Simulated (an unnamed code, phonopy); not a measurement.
# BeSe (F-43m): thermal expansion under pressure, part 3 of 4

Wanted: expansion, heat capacity and stiffness of BeSe along isobars.

unnamed code; DFT RPBE, scalar-relativistic, plane waves, PAW.

So far. Step 2 (Probe on a coarse mesh): The start is under 7.6 GPa at this level and looks like an insulator or semiconductor on this mesh. Step 5 (Tight relaxation): The residual pressure is 0.0022 GPa, small enough for phonons.

The database entry behind the starting cell differs from later determinations by our own check (about 1.3 % short), so it need not match the best structure at ambient conditions.

## Step 8: The quasi-harmonic study, pressure 5 GPa (continued)

The expansion coefficient by temperature; values in 1e-6/K:

```
temperature (K)  volume  principal 1
              0       0            0
             50    1.09         0.36
            100    4.22         1.41
            150    8.37         2.79
            200    12.5         4.18
            250    15.9         5.29
            298    18.3          6.1
            300    18.4         6.12
            350    20.2         6.74
            400    21.6         7.21
            450    22.7         7.56
            500    23.6         7.85
            550    24.2         8.08
            600    24.8         8.28
            650    25.3         8.45
            700    25.8          8.6
            750    26.2         8.73
            800    26.5         8.85
```

At 298 K the volume expansion is 18.3 × 10⁻⁶/K and B_T is 86.5 GPa. The program raised the cutoff to 487.2 eV by itself: with no cutoff typed, the study takes about 1.16 times the default for its relaxations and scales it with the volume for the phonons.

## Step 9: Free-energy fit

This step: DFT RPBE, scalar-relativistic, plane waves, PAW (phonopy 4.10.0).

Numbers from this step:

* volume expansion coefficient at 300 K: 18.27 1e-6/K
* isothermal bulk modulus at 300 K: 86.49 GPa
* C_P at 300 K: 19.70 J/mol-atom/K
* Grüneisen parameter at 300 K: 0.822

The energy (each curve on its own zero) by volume; values in meV/atom:

```
volume (Å³/atom)  static  F at 0 K  F at 300 K  F at 800 K
          16.739    11.9      13.1        13.4        15.0
          16.911    7.04      7.42        7.54        8.08
          16.991     5.1      5.12        5.13        5.18
          17.085    3.07      2.68        2.56        2.02
          17.261       0     -1.15       -1.53       -3.18
```

At 5 GPa: the fit is of F + PV, and the F(V) shown holds no PV. Qha vinet, by row:

```
T (K)  fitted volume (Å³/atom)  alpha_V (1e-6/K)  B_T (GPa)  C_P (J/mol-atom/K)  Grueneisen
  100                    16.87              4.41      87.76               8.854       0.439
  150                    16.88              8.38      87.55               12.67      0.5883
  200                    16.89              12.4      87.25               15.71      0.7012
  250                     16.9             15.74      86.89               18.02       0.775
  300                    16.92             18.27      86.49                19.7      0.8216
  350                    16.93             20.15      86.08                20.9      0.8519
  400                    16.95             21.56      85.65               21.79      0.8725
  450                    16.97             22.65      85.21               22.45      0.8873
  500                    16.99             23.52      84.77               22.96      0.8984
  550                    17.01             24.22      84.33               23.36       0.907
  600                    17.03             24.81      83.88               23.68       0.914
  650                    17.05             25.31      83.43               23.95      0.9198
  700                    17.07             25.75      82.98               24.17      0.9247
```

Table of volume expansion coefficient by temperature; values in 1e-6/K:

```
temperature (K)  phonopy-qha, Vinet  unnamed's own study
            100                4.41                4.22
            150                8.38                8.37
            200                12.4                12.5
            250                15.7                15.9
            300                18.3                18.4
            350                20.1                20.2
            400                21.6                21.6
            450                22.6                22.7
            500                23.5                23.6
            550                24.2                24.2
            600                24.8                24.8
            650                25.3                25.3
            700                25.8                25.8
```

The fit gives a volume expansion of 18.3 × 10⁻⁶/K at 300 K, against 18.3 at 298 K from the study itself, whose static fit uses more cells.

## Step 10: Relaxation under pressure, pressure 20 GPa

The study at pressure needs a start near its own equilibrium, so the cell is first relaxed to that pressure.

This step: DFT RPBE, scalar-relativistic, plane waves, PAW (unnamed code).

input.yaml reads:

```yaml
crystal:
  lattice:
    - [0.0, 2.6118945372, 2.6118945372]
    - [2.6118945372, 0.0, 2.6118945372]
    - [2.6118945372, 2.6118945372, 0.0]
  atoms:
    - { symbol: Be, position: [0.0, 0.0, 0.0] }
    - { symbol: Se, position: [0.25, 0.25, 0.25] }
kpoints:
  mp_grid: { grid: [8, 8, 8] }
hamiltonian:
  xc: rpbe
scf:
  occupations: { method: fixed }
output:
  forces: true
  stress: true
  eigenvalues: true
relax:
  adjacent_minimum: "off"
  f_tol: 0.001
  max_steps: 60
  cell: { stress_tol: 0.05, p_target: 20.0 }
```

Command:

```console
$ dft run input.yaml --threads 4 --pin off --max-ram 8192MiB --backend cpu --events-out ev --progress --plain --runs-dir out
```

Numbers of over 12 decimals in the logs are rounded to 6 here.

The program printed:

```text
[...]
Crystal: 2 atoms, lattice volume = 35.637 Å³
Basis set: ecut = 420 eV, 725 PW (Γ), exchange–correlation on 50×50×50 points (8 copies of the dense FFT grid, shifted against one another)
Bands: 13, of which v1, the nominal top of the filled ones, is band 9 counted from 1 (8 counted from 0)
Symmetry: 24 space group operations
[...]
k-points: 29 of 512 (time reversal used)
[...]
k-point 28: bands = [... 5 lower, -3.2572, 4.1021, 4.5265, 5.1173, 15.5181, 16.6057, 16.8844, 18.0395]
--- Relaxed structure (5 steps of the walk, 5 accepted, 1 SCFs on fresh bases) ---
[...]
cell:  # Å, volume = 29.3438 Å³
    - [0, 2.448098, 2.448098]
    - [2.448098, 0, 2.448098]
    - [2.448098, 2.448098, 0]
  atoms:
    - { symbol: Be, position: [0, 0, 0] }
    - { symbol: Se, position: [0.25, 0.25, 0.25] }
[key lines of the parts left out:]
SCF converged after 5 iterations
Free energy (F): -5570.036015 eV
Fermi energy:    9.160419 eV
P = ⅓ Tr σ = 19.9890 GPa (199.890 kbar)
```

Run time: 2.5 s. Hardware: 4 threads of Intel Xeon Platinum 8488C (Sapphire Rapids), shared host; peak memory 0.39 GiB; 8.1 s of CPU time.

Step by step:

```
step  energy less that of the first step (eV)  largest force component (eV/Å)  pressure (GPa)  volume (Å³)
   1                                   0.0000                          0.0000            0.00        35.64
   2                                   0.1938                          0.0000           14.17        30.67
   3                                   0.3773                          0.0000           21.62        29.02
   4                                   0.3327                          0.0000           19.91        29.36
   5                                   0.3349                          0.0000           20.00        29.34
  6*                                   0.3352                          0.0000           19.99        29.34
```

Relaxation steps marked * repeat the geometry before them on a plane-wave basis chosen anew for their cell, so energy and pressure can jump there.

Forces are held to the 24 operations that the run works with; a distortion that breaks them can't arise in this run.

```
conventional cell, symmetrised  before  after   change
                         a (Å)   5.224  4.896   -6.3 %
                         b (Å)   5.224  4.896   -6.3 %
                         c (Å)   5.224  4.896   -6.3 %
              volume (Å³/atom)   17.82  14.67  -17.7 %
```

The relaxed structure:

```xyz
2
Lattice="0.0000 2.4481 2.4481 2.4481 0.0000 2.4481 2.4481 2.4481 0.0000" Properties=species:S:1:pos:R:3 pbc="T T T"
Be    0.0000    0.0000    0.0000
Se    1.2240    1.2240    1.2240
```

Numbers from this step:

- pressure: 19.99 GPa
- gap on the k-mesh: 2.353 eV
- volume per atom: 14.67 Å³

## Step 11: Phonons on strained cells, pressure 20 GPa

Thermal expansion follows from how the free energy of the vibrations (and of the electrons in a metal) changes with strain, so the program makes strained cells, their phonons and a fit in one run.

input.yaml reads:

```yaml
crystal:
  lattice:
    - [0.0, 2.4480979136, 2.4480979136]
    - [2.4480979136, 0.0, 2.4480979136]
    - [2.4480979136, 2.4480979136, 0.0]
  atoms:
    - { symbol: Be, position: [0.0, 0.0, 0.0] }
    - { symbol: Se, position: [0.25, 0.25, 0.25] }
kpoints:
  mp_grid: { grid: [8, 8, 8] }
hamiltonian:
  xc: rpbe
scf:
  occupations: { method: fixed }
output:
  eigenvalues: true
phonons:
  method: dfpt
  qmesh: [4, 4, 4]
  temperatures: { t_max: 800.0, t_step: 50 }
  thermal_expansion: { pressure: 20.0 }
```

The program printed:

```text
[...]
Crystal: 2 atoms, lattice volume = 29.344 Å³
Basis set: ecut = 487.2 eV, 725 PW (Γ), exchange–correlation on 50×50×50 points (8 copies of the dense FFT grid, shifted against one another)
Bands: 13, of which v1, the nominal top of the filled ones, is band 9 counted from 1 (8 counted from 0)
Symmetry: 24 space group operations
[...]
k-points: 29 of 512 (time reversal used)
[...]
SCF iter   1: F=—  HF=-5570.036311 eV  |F-HF|=—  |Δ(HF+E_count)|=         —  Δρ=1.98e-3  dr2=9.59e-4  ethr=1.77e-3  ⟨swp⟩=4.8  Hψ=1970  notcnv=0  defer=45
[...]
SCF iter   8: F=-5570.036385 eV  HF=-5570.036385 eV  |F-HF|=1.82e-12  |Δ(HF+E_count)|=  1.82e-12  Δρ=3.52e-8  dr2=4.55e-13  ethr=1.00e-12  ⟨swp⟩=6.0  Hψ=1908  notcnv=0
SCF 1 converged in 8 iterations: F = -5570.036385 eV  dr2 = 4.55e-13
[...]
relax step   1: F+E_penalty+E_count = -5570.03638522 eV  Δ(F+E_penalty+E_count) = +0.000e0 eV  max|allowed force component| = 1.850e-16 eV/Å  Δτ_max = 0.0000 Å  (8 SCF iters, accepted)
SCF converged after 8 iterations
Free energy (F): -5570.036385 eV
[...]
Internal energy: -5570.036385 eV  (E = F + TS)
E sigma→0 (E₀):  -5570.036385 eV
Fermi energy:    9.160348 eV
[...]
--- Stress (GPa, compression-positive) ---
       19.990603      -0.000000      -0.000000
       -0.000000      19.990603       0.000000
       -0.000000       0.000000      19.990603
  P = ⅓ Tr σ = 19.9906 GPa (199.906 kbar)
--- Band table (eV; the first three rows and the last of 29) ---
  k-point 0: bands = [... 5 lower, -5.6811, 9.1603, 9.1603, 9.1603, 14.1660, 14.1660, 14.1660, 14.8266]
  k-point 1: bands = [... 5 lower, -5.4915, 7.6587, 8.8912, 8.8912, 14.2223, 14.5925, 14.5925, 16.3174]
  k-point 2: bands = [... 5 lower, -4.9656, 5.2260, 8.3816, 8.3816, 14.1798, 15.2083, 15.2083, 18.6387]
  k-point 28: bands = [... 5 lower, -3.2573, 4.1021, 4.5264, 5.1172, 15.5179, 16.6053, 16.8840, 18.0394]
── thermal expansion: 3 new cells, 3 in all ──
thermal expansion: relaxation of cell 2
thermal expansion: relaxation of cell 3
── thermal expansion: 2 new cells, 5 in all ──
thermal expansion: relaxation of cell 4
thermal expansion: lower-state search of cell 4
thermal expansion: phonons of cell 4
thermal expansion: relaxation of cell 5
thermal expansion: phonons of cell 5
── thermal expansion: 5 new cells, 10 in all ──
thermal expansion: relaxation of cell 6
thermal expansion: relaxation of cell 7
thermal expansion: relaxation of cell 8
thermal expansion: relaxation of cell 9
thermal expansion: relaxation of cell 10
thermal expansion: phonons of cell 6
thermal expansion: phonons of cell 7
--- Relaxed structure (1 steps of the walk, 1 accepted, 0 SCFs on fresh bases) ---
  F+E_penalty+E_count = -5570.03638522 eV   max|allowed force component| = 1.850e-16 eV/Å
  atoms:
    - { symbol: Be, position: [0.0, 0.0, 0.0] }
    - { symbol: Se, position: [0.250000, 0.250000, 0.250000] }
--- Thermal expansion: 10 cells in 3 rounds, 20 GPa ---
  no lower state was reached at cell 4
  without vibrations: a 3.46206, b 3.46206, c 3.46206 Å, V 29.3418 Å³, B 141.35 GPa
  at 0 K: a 3.46926, b 3.46926, c 3.46926 Å, V 29.5254 Å³, B 139.79 GPa
  zero-point expansion: a +0.208, b +0.208, c +0.208, V +0.626 %
[...]
0.00    3.46926    3.46926    3.46926    29.5254 |    0.00    0.00    0.00    0.00 |    3.30 |     0.000     0.000 |   139.79   139.79
   100.00    3.46928    3.46928    3.46928    29.5258 |    0.32    0.32    0.32    0.95 |    4.90 |    16.622    16.622 |   139.68   139.68
   200.00    3.46960    3.46960    3.46960    29.5342 |    1.66    1.66    1.66    4.99 |    7.01 |    28.120    28.108 |   139.28   139.34
   298.15    3.47040    3.47040    3.47040    29.5545 |    2.93    2.93    2.93    8.79 |       - |    36.163    36.106 |   138.64   138.86
   350.00    3.47097    3.47097    3.47097    29.5691 |    3.40    3.40    3.40   10.20 |    9.53 |    39.027    38.938 |   138.25   138.57
   450.00    3.47227    3.47227    3.47227    29.6023 |    4.02    4.02    4.02   12.07 |   10.64 |    42.723    42.562 |   137.48   138.00
   550.00    3.47374    3.47374    3.47374    29.6399 |    4.41    4.41    4.41   13.24 |   11.47 |    44.955    44.720 |   136.67   137.39
   650.00    3.47532    3.47532    3.47532    29.6804 |    4.67    4.67    4.67   14.02 |   12.11 |    46.387    46.076 |   135.86   136.77
   750.00    3.47698    3.47698    3.47698    29.7229 |    4.86    4.86    4.86   14.58 |   12.61 |    47.359    46.974 |   135.04   136.15
   800.00    3.47783    3.47783    3.47783    29.7448 |    4.93    4.93    4.93   14.80 |   12.83 |    47.734    47.311 |   134.63   135.83
[...]
vibrations' free energy: its fit passes through its cells
  the electrons' free energy at temperature is not in it: every band gap is over 0.83 eV
  free energies summed between the sampled wave vectors
[...]
the FFT grids of the static calculations differ: 25 × 25 × 25, 27 × 27 × 27
  band gaps on the cells' k-points are 2.262 to 2.444 eV
```

It took 3.7 min on 4 threads; peak memory 0.93 GiB; 14 min of CPU time.

This step gave:

```yaml
volume_expansion_coefficient_at_298_k: 8.785 1e-6/K
c_p_at_298_k: 18.08 J/mol-atom/K
entropy_at_298_k: 19.49 J/mol-atom/K
isothermal_bulk_modulus_at_298_k: 138.6 GPa
grueneisen_parameter_at_298_k: 0.6004
volume_at_298_k: 14.78 Å³/atom
principal_linear_expansion_coefficients_at_298_k: 2.928, 2.928, 2.928 1e-6/K
```

Strained cells of the study; zero-point energy where phonons were solved; the pressures are stresses at a fixed cutoff and can carry an offset from the finite basis. Expansion cells, by row:

```
cell  |a| (Å)  |b| (Å)  |c| (Å)  V (Å³/atom)  E - E_lowest (meV/atom)  pressure, compression positive (GPa)  gap (eV)  zero-point energy (meV/atom)
   1    3.462    3.462    3.462        14.67                    52.24                                 19.98     2.353                             -
   2     3.49     3.49     3.49        15.03                    11.61                                 16.74     2.423                             -
   3    3.435    3.435    3.435        14.33                    99.21                                  23.5     2.281                             -
   4    3.462    3.462    3.462        14.67                    52.11                                 19.98     2.353                          72.9
   5     3.48     3.48     3.48        14.89                    25.96                                 17.91     2.397                          71.7
   6     3.47     3.47     3.47        14.78                     39.6                                    19     2.374                         72.34
   7    3.486    3.486    3.486        14.98                    16.19                                 17.12     2.414                         71.22
   8    3.428    3.428    3.428        14.24                    111.9                                 24.42     2.262                             -
   9    3.445    3.445    3.445        14.46                    80.74                                 22.14     2.308                             -
  10    3.499    3.499    3.499        15.14                        0                                 15.76     2.444                             -
```

[end of part 3 of 4]

[Logs are printed without paths, hosts, clocks, repeated set-up lines and the standing remarks that a program may print on its own settings, such as how far it seeks lower states.]

[Hosts, paths, dates, database ids (printed as entryN), source tags and the programs' standing remarks are cut or masked in the printed files.]

[A step with changed settings may run another functional than the one named; its input shows which.]
